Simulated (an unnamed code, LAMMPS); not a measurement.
# Amorphous Si0.9Ge0.1 (94 atoms): from LDA to hybrid functionals

What does exact exchange change in amorphous Si0.9Ge0.1 (94 atoms)?

Calculated with the unnamed code; Kohn-Sham DFT, PBE, PAW (set soft_2), plane waves.

Most raw output is cut from this account.

In doubt: the hybrid run may have settled on a false gap or state (steps 4, 7), so the values of those runs are not to be relied on; a hybrid run on one k-point (steps 4, 7), which bears on gaps, levels and energies.

### 1. Set-up

The cell holds 94 atoms: 85 Si and 9 Ge. Its edges and angles: a = 12.402 Å, b = 12.402 Å, c = 12.402 Å, α = 90.0°, β = 90.0°, γ = 90.0°. 94 atoms (85 Si, 9 Ge) placed at random at 2.65 g/cm³, melted at 3500 K for 10 ps at fixed volume with the Tersoff potential (Tersoff, Phys. Rev. B 39, 5566 (1989)). Quenched from 3500 K to 700 K at 3 K/ps and fixed volume, held 5 ps.

Before any run, some limits are plain. The quench rate of 3 K/ps is orders of magnitude faster than experiment, which tends to freeze in extra defects. The network of bonds at the start is that of the classical potential that made the cell, and needn't be the one that DFT or experiment would give. Sampling is at Γ alone, for a cell whose shortest periodic width is 12 Å.

### 2. Making the structure

A classical potential makes the cell, at a small fraction of what the same run would cost in DFT.

This step: classical MD, Tersoff potential (Tersoff, Phys. Rev. B 39, 5566 (1989)) (LAMMPS 22 Jul 2025 - Update 4).

in.lmp

```
# melt-quench of Si85Ge9
units metal
atom_style atomic
boundary p p p
region box block 0 12.4022 0 12.4022 0 12.4022
create_box 2 box
mass 1 28.0850   # Si
mass 2 72.6300   # Ge
create_atoms 1 random 85 50968 NULL overlap 1.96 maxtry 2000
create_atoms 2 random 9 50975 NULL overlap 1.96 maxtry 2000
pair_style tersoff
pair_coeff * * SiCGe.tersoff Si(D) Ge
neigh_modify delay 0 every 1 check yes
thermo_style custom step time temp pe press density
thermo_modify norm yes
timestep 0.001
thermo 100
min_style cg
minimize 1e-4 1e-4 200 2000
reset_timestep 0
velocity all create 3500 50969 mom yes dist gaussian
fix lim all nve/limit 0.05
fix lan all langevin 3500 3500 0.1 50970 zero yes
thermo 500
run 1000 post no
unfix lim
unfix lan
thermo 1666
fix md all nvt temp 3500 3500 0.1
run 10000 post no
unfix md
thermo 93333
fix md all nvt temp 3500 700 0.1
run 933333 post no
unfix md
thermo 2500
fix md all nvt temp 700 700 0.1
run 5000 post no
unfix md
write_dump all custom glass.dump id type xs ys zs modify sort id
```

Run with:

```
$ lmp -in in.lmp -log none -nocite
```

### 3. Plane-wave single point

The first run fixes the reference, at a cutoff of 420 eV.

input.yaml

```yaml
crystal:
  lattice:
    - [12.4022, 0.0, 0.0]
    - [0.0, 12.4022, 0.0]
    - [0.0, 0.0, 12.4022]
  atoms:
    - { symbol: Si, position: [0.88919, 0.01096, 0.76208] }
    - { symbol: Si, position: [0.82876, 0.09606, 0.35422] }
    - { symbol: Si, position: [0.60653, 0.29404, 0.42484] }
    - { symbol: Si, position: [0.99291, 0.45449, 0.42056] }
    - { symbol: Si, position: [0.63687, 0.28869, 0.22882] }
    - { symbol: Si, position: [0.52765, 0.86607, 0.66607] }
    - { symbol: Si, position: [0.25095, 0.47479, 0.85847] }
    - { symbol: Si, position: [0.23129, 0.1082, 0.09409] }
    - { symbol: Si, position: [0.71981, 0.56068, 0.34978] }
    - { symbol: Si, position: [0.47277, 0.70447, 0.2076] }
    - { symbol: Si, position: [0.68057, 0.15433, 0.65126] }
    - { symbol: Si, position: [0.12307, 0.70957, 0.30488] }
    - { symbol: Si, position: [0.37165, 0.167, 0.21189] }
    - { symbol: Si, position: [0.92317, 0.9488, 0.4484] }
    - { symbol: Si, position: [0.95189, 0.50986, 0.81984] }
    - { symbol: Si, position: [0.76711, 0.42069, 0.24403] }
    - { symbol: Si, position: [0.18459, 0.1873, 0.7334] }
    - { symbol: Si, position: [0.42015, 0.41872, 0.77862] }
    - { symbol: Si, position: [0.38448, 0.86538, 0.15768] }
    - { symbol: Si, position: [0.09633, 0.41678, 0.74994] }
    - { symbol: Si, position: [0.93685, 0.78258, 0.33061] }
    - { symbol: Si, position: [0.36649, 0.45208, 0.12087] }
    - { symbol: Si, position: [0.86608, 0.13854, 0.0508] }
    - { symbol: Si, position: [0.3911, 0.71482, 0.91244] }
    - { symbol: Si, position: [0.82297, 0.42251, 0.70312] }
    - { symbol: Si, position: [0.13254, 0.47446, 0.5481] }
    - { symbol: Si, position: [0.46823, 0.29772, 0.13991] }
    - { symbol: Si, position: [0.88042, 0.16665, 0.86377] }
    - { symbol: Si, position: [0.14804, 0.91178, 0.65557] }
    - { symbol: Si, position: [0.60593, 0.48512, 0.48349] }
    - { symbol: Si, position: [0.08267, 0.53898, 0.09914] }
    - { symbol: Si, position: [0.21451, 0.98491, 0.93692] }
    - { symbol: Si, position: [0.29804, 0.38267, 0.5232] }
    - { symbol: Si, position: [0.97096, 0.98788, 0.10099] }
    - { symbol: Si, position: [0.24916, 0.01473, 0.76079] }
    - { symbol: Si, position: [0.13, 0.25636, 0.04655] }
    - { symbol: Si, position: [0.247, 0.75595, 0.42378] }
    - { symbol: Si, position: [0.65208, 0.71441, 0.25256] }
    - { symbol: Si, position: [0.84348, 0.87665, 0.19339] }
    - { symbol: Si, position: [0.75559, 0.76686, 0.91493] }
    - { symbol: Si, position: [0.05254, 0.88566, 0.9749] }
    - { symbol: Si, position: [0.69796, 0.9655, 0.67929] }
    - { symbol: Si, position: [0.93095, 0.47063, 0.00697] }
    - { symbol: Si, position: [0.70465, 0.56679, 0.64215] }
    - { symbol: Si, position: [0.76163, 0.72933, 0.09925] }
    - { symbol: Si, position: [0.51967, 0.86165, 0.47894] }
    - { symbol: Si, position: [0.68116, 0.00319, 0.26005] }
    - { symbol: Si, position: [0.87839, 0.62596, 0.41808] }
    - { symbol: Si, position: [0.6204, 0.52212, 0.96938] }
    - { symbol: Si, position: [0.08444, 0.22647, 0.38246] }
    - { symbol: Si, position: [0.91195, 0.33578, 0.56797] }
    - { symbol: Si, position: [0.95813, 0.6893, 0.75217] }
    - { symbol: Si, position: [0.65248, 0.63478, 0.82306] }
    - { symbol: Si, position: [0.21944, 0.65904, 0.8677] }
    - { symbol: Si, position: [0.42928, 0.00704, 0.73754] }
    - { symbol: Si, position: [0.74116, 0.27642, 0.77862] }
    - { symbol: Si, position: [0.45032, 0.20524, 0.4819] }
    - { symbol: Si, position: [0.40812, 0.57065, 0.65504] }
    - { symbol: Si, position: [0.75697, 0.21695, 0.48891] }
    - { symbol: Si, position: [0.68172, 0.92721, 0.86384] }
    - { symbol: Si, position: [0.85035, 0.68962, 0.59362] }
    - { symbol: Si, position: [0.20481, 0.81362, 0.17526] }
    - { symbol: Si, position: [0.45549, 0.60007, 0.04344] }
    - { symbol: Si, position: [0.76488, 0.54505, 0.08513] }
    - { symbol: Si, position: [0.54265, 0.20099, 0.98306] }
    - { symbol: Si, position: [0.11728, 0.70769, 0.0265] }
    - { symbol: Si, position: [0.59149, 0.35095, 0.86957] }
    - { symbol: Si, position: [0.15444, 0.72993, 0.70847] }
    - { symbol: Si, position: [0.91708, 0.85282, 0.85324] }
    - { symbol: Si, position: [0.52425, 0.00915, 0.91451] }
    - { symbol: Si, position: [0.30766, 0.45472, 0.29474] }
    - { symbol: Si, position: [0.98685, 0.99965, 0.61095] }
    - { symbol: Si, position: [0.23401, 0.94866, 0.49215] }
    - { symbol: Si, position: [0.37509, 0.8984, 0.98867] }
    - { symbol: Si, position: [0.47049, 0.00465, 0.25085] }
    - { symbol: Si, position: [0.23946, 0.63235, 0.57782] }
    - { symbol: Si, position: [0.49752, 0.70755, 0.75819] }
    - { symbol: Si, position: [0.42176, 0.52784, 0.45154] }
    [... 10 atom lines left out ...]
    - { symbol: Ge, position: [0.05913, 0.25135, 0.86092] }
    - { symbol: Ge, position: [0.4132, 0.01507, 0.447] }
    - { symbol: Ge, position: [0.95438, 0.2979, 0.11715] }
    - { symbol: Ge, position: [0.68941, 0.14838, 0.11211] }
    - { symbol: Ge, position: [0.08331, 0.03279, 0.37805] }
    - { symbol: Ge, position: [0.43129, 0.71269, 0.39588] }
kpoints:
  mp_grid: { grid: [1, 1, 1] }
hamiltonian:
  xc: pbe
scf:
  occupations: { method: fermi_dirac, width: 0.025 }
output:
  forces: true
  stress: true
  populations: true
  dos:
    method: { smearing: { sigma: 0.08 } }
    de: 0.1
    projected: { site_lists: { Ge: [Ge], Si: [Si] } }
  eigenvalues: true
  write_density: true
  write_potential: true
  volumetric_format: npy
```

Run with:

```
$ dft run input.yaml --threads 4 --pin off --max-ram 8192MiB --backend cpu --events-out ev --progress --plain --runs-dir out
```

It took 25 s on 4 threads of Arm Neoverse V2, shared host; peak memory 2.2 GiB; 96 s of CPU time.

Read from the output:

```yaml
free_energy: -92671.3672 eV
free_energy_per_atom: -985.8656 eV/atom
scf_cycles: 10
pressure: 1.607 GPa
r_m_s_force_component: 0.6711 eV/Å
longest_force: 3.02 eV/Å
fermi_energy: 6.57 eV
levels_partly_filled_by_over_2_per_cent: 4
spilling_of_the_projection: 0.009046
```

The r.m.s. force component of 0.67 eV/Å and the pressure of 1.6 GPa set the scale for the differences below.

### 4. Functional HSE06

HSE06 mixes in a quarter of exact exchange at short range, which counters self-interaction, at a higher cost.

This step: Kohn-Sham DFT, HSE06, PAW (set soft_2), plane waves (unnamed code).

Changes to input.yaml since step 3:

```diff
@@ -10,3 +10,3 @@
 hamiltonian:
-  xc: pbe
+  xc: hse06
 scf:
@@ -22,4 +22 @@
   eigenvalues: true
-  write_density: true
-  write_potential: true
-  volumetric_format: npy
```

Elapsed: 7.7 min, on 4 threads; peak memory 5.5 GiB; 30 min of CPU time.

The program notes that the gap may close elsewhere in the zone, the gap was narrow in the semilocal warm-up, the exchange threshold is loose for the stress and the SCF threshold is loose for the stress.

Forces differ from the reference by 97 meV/Å r.m.s., 14 % of their size; the pressure by -1.7 GPa. It took 7.7 min and 33 cycles; the reference's time can't be set against it, since the two runs asked for unlike analyses.

The run gave:

```yaml
free_energy: -92716.3767 eV
free_energy_per_atom: -986.3444 eV/atom
scf_cycles: 33
pressure: -0.05377 GPa
r_m_s_force_component: 0.7248 eV/Å
longest_force: 3.095 eV/Å
fermi_energy: 6.533 eV
spacing_of_highest_filled_and_lowest_empty_level: 0.2471 eV
spilling_of_the_projection: 0.009086
```

Length of the force by element and coordination:

| element | coordination | atoms | mean length of the force (eV/Å) | spread | least | most |
| --- | --- | --- | --- | --- | --- | --- |
| Ge | all | 9 | 1.12 | 0.560 | 0.0393 | 1.91 |
| Si | all | 85 | 1.14 | 0.527 | 0.236 | 3.09 |
| Si | 3 | 1 | 0.727 | 0 | 0.727 | 0.727 |
| Si | 4 | 77 | 1.15 | 0.540 | 0.236 | 3.09 |
| Si | 5 | 7 | 1.05 | 0.367 | 0.402 | 1.54 |

Löwdin charges by element and coordination (they lack the spilled electrons, 0.045 e an atom on average):

```csv
element,coordination,atoms,mean charge (e),spread,least,most
Ge,all,9,-0.0238,0.0405,-0.0971,0.0693
Si,all,85,0.0523,0.0311,-0.0384,0.129
Si,3,1,0.123,0,0.123,0.123
Si,4,77,0.0522,0.0306,-0.0384,0.129
Si,5,7,0.0441,0.0265,-0.0071,0.0736
```

Density of states as counts of states in windows of 1 eV (from the Fermi level), total and the larger projections:

| from (eV) | to (eV) | total | Si p | Si s | Ge p |
| --- | --- | --- | --- | --- | --- |
| -14 | -13 | 10.5 | 2.2 | 6.8 | 0.3 |
| -13 | -12 | 19.9 | 5.5 | 12.1 | 0.6 |
| -12 | -11 | 20.3 | 6.0 | 12.1 | 0.7 |
| -11 | -10 | 18.5 | 5.8 | 10.6 | 0.5 |
| -10 | -9 | 29.9 | 10.3 | 16.7 | 1.0 |
| -9 | -8 | 20.3 | 8.7 | 9.7 | 1.0 |
| -8 | -7 | 21.2 | 11.1 | 8.1 | 1.0 |
| -7 | -6 | 20.3 | 11.8 | 6.7 | 1.0 |
| -6 | -5 | 24.5 | 16.5 | 5.8 | 1.5 |
| -5 | -4 | 37.2 | 29.4 | 4.4 | 2.7 |
| -4 | -3 | 49.8 | 41.6 | 3.3 | 4.0 |
| -3 | -2 | 48.3 | 40.4 | 2.7 | 4.2 |
| -2 | -1 | 36.5 | 29.8 | 2.0 | 3.7 |
| -1 | 0 | 17.3 | 12.6 | 1.7 | 2.1 |
| 0 | 1 | 15.1 | 9.7 | 3.1 | 0.9 |
| 1 | 2 | 35.7 | 20.6 | 7.9 | 2.1 |
| 2 | 3 | 47.5 | 27.6 | 8.2 | 2.8 |
| 3 | 4 | 48.7 | 27.0 | 7.2 | 2.9 |

The curve was stored every 0.10 eV, coarse against its broadening of 0.08 eV, so these counts are rough.

Between -26 and -14 eV lie 1 more states.

The stored curve holds about 376 of the 466 electrons; the rest, give or take the few that broadening carries across the Fermi level, lie in deeper levels below its range.

The levels nearest the highest filled one (over half full), pooled over k-points and spins:

```
level less the highest filled one (eV)  occupation
                                -0.667           2
                                -0.484           2
                                -0.377           2
                                -0.142           2
                               -0.0783        2.00
                                     0        1.99
                                 0.247       0.014
                                  0.34           0
                                 0.475           0
                                 0.680           0
                                 0.806           0
                                 0.998           0
```

### 5. Functional r2SCAN (500 eV)

The meta-GGA r2SCAN uses the kinetic energy density as well as the density and its gradient. Besides, the cutoff goes from 420 to 500 eV.

This step: Kohn-Sham DFT, r2SCAN, PAW (set soft_2), plane waves (unnamed code).

Changes to input.yaml since step 4:

```diff
@@ -10,3 +10,3 @@
 hamiltonian:
-  xc: hse06
+  xc: r2scan
 scf:
```

Elapsed: 64 s, on 4 threads; peak memory 4.9 GiB; 4.2 min of CPU time.

Forces differ from the reference by 83 meV/Å r.m.s., 12 % of their size; the pressure by -1.3 GPa. It took 64 s and 12 cycles; the reference's time can't be set against it, since the two runs asked for unlike analyses.

### 6. Functional LDA

LDA has no gradient correction and tends to overbind.

This step: Kohn-Sham DFT, LDA, PAW (set soft_2), plane waves (unnamed code).

Changes to input.yaml since step 5:

```diff
@@ -10,3 +10,3 @@
 hamiltonian:
-  xc: r2scan
+  xc: lda
 scf:
```

Elapsed: 21 s, on 4 threads; peak memory 2 GiB; 80 s of CPU time.

Forces differ from the reference by 52 meV/Å r.m.s., 7.7 % of their size; the pressure by -3.5 GPa.

### 7. Functional PBE0

PBE0 mixes in a quarter of exact exchange at all ranges.

This step: Kohn-Sham DFT, PBE0, PAW (set soft_2), plane waves (unnamed code).

Changes to input.yaml since step 6:

```diff
@@ -10,3 +10,3 @@
 hamiltonian:
-  xc: lda
+  xc: pbe0
 scf:
```

It took 9.2 min on 4 threads; peak memory 5.3 GiB; 35 min of CPU time.

Forces differ from the reference by 112 meV/Å r.m.s., 17 % of their size; the pressure by -1.9 GPa. It took 9.2 min and 44 cycles; the reference's time can't be set against it, since the two runs asked for unlike analyses.

### 8. Functional PBEsol

PBEsol restores the gradient expansion of exchange for slowly varying densities and usually gives shorter bonds in solids than PBE.

This step: Kohn-Sham DFT, PBEsol, PAW (set soft_2), plane waves (unnamed code).

Changes to input.yaml since step 7:

```diff
@@ -10,3 +10,3 @@
 hamiltonian:
-  xc: pbe0
+  xc: pbesol
 scf:
```

The job ended after 22 s (4 threads; peak memory 2.2 GiB; 84 s of CPU time).

Forces differ from the reference by 26 meV/Å r.m.s., 3.9 % of their size; the pressure by -2.0 GPa.

### 9. With scf.algorithm = "direct_min"

Changed here: scf.algorithm = "direct_min".

This step: Kohn-Sham DFT, PBE, PAW (set soft_2), plane waves (unnamed code).

Changes to input.yaml since step 8:

```diff
@@ -10,5 +10,6 @@
 hamiltonian:
-  xc: pbesol
+  xc: pbe
 scf:
   occupations: { method: fermi_dirac, width: 0.025 }
+  algorithm: direct_min
 output:
```

Wall time 1.8 min (4 threads); peak memory 2.4 GiB; 6.7 min of CPU time.

Forces differ from the reference by 0.007 meV/Å r.m.s., 0.001 % of their size. It took 1.8 min and 8 cycles; the reference's time can't be set against it, since the two runs asked for unlike analyses.

### 10. All settings compared

Each row is set against the plane-wave reference (Kohn-Sham DFT, PBE, PAW (set soft_2), plane waves; r.m.s. force component 0.671 eV/Å). Energies are set beside the reference only for runs with its functional, potentials and electron count. Times are for 4 threads of Arm Neoverse V2, shared host. The reference's time includes grids, which some other runs skip.

```
                         run  Δ force, r.m.s. (meV/Å)  share of r.m.s. force (%)  Δ energy (meV/atom)  Δ pressure (GPa)  cycles     time  host memory (GiB)
                   reference                        -                          -                    -                 -      10     25 s                2.2
            functional HSE06                     96.7                       14.4                    -             -1.66      33  7.7 min                5.5
  functional r2SCAN (500 eV)                     82.9                       12.3                    -             -1.26      12     64 s                4.9
              functional LDA                     51.8                       7.72                    -             -3.49       9     21 s                2.0
             functional PBE0                      112                       16.6                    -             -1.87      44  9.2 min                5.3
           functional PBEsol                     26.2                       3.91                    -             -2.02      10     22 s                2.2
scf.algorithm = "direct_min"                    0.007                      0.001                    0                 0       8  1.8 min                2.4
```

(Continued in part 2 of 2.)

[Logs are printed without paths, hosts, clocks, repeated set-up lines and the standing remarks that a program may print on its own settings, such as how far it seeks lower states.]

[Hosts, paths, dates, database ids (printed as entryN), source tags and the programs' standing remarks are cut or masked in the printed files.]
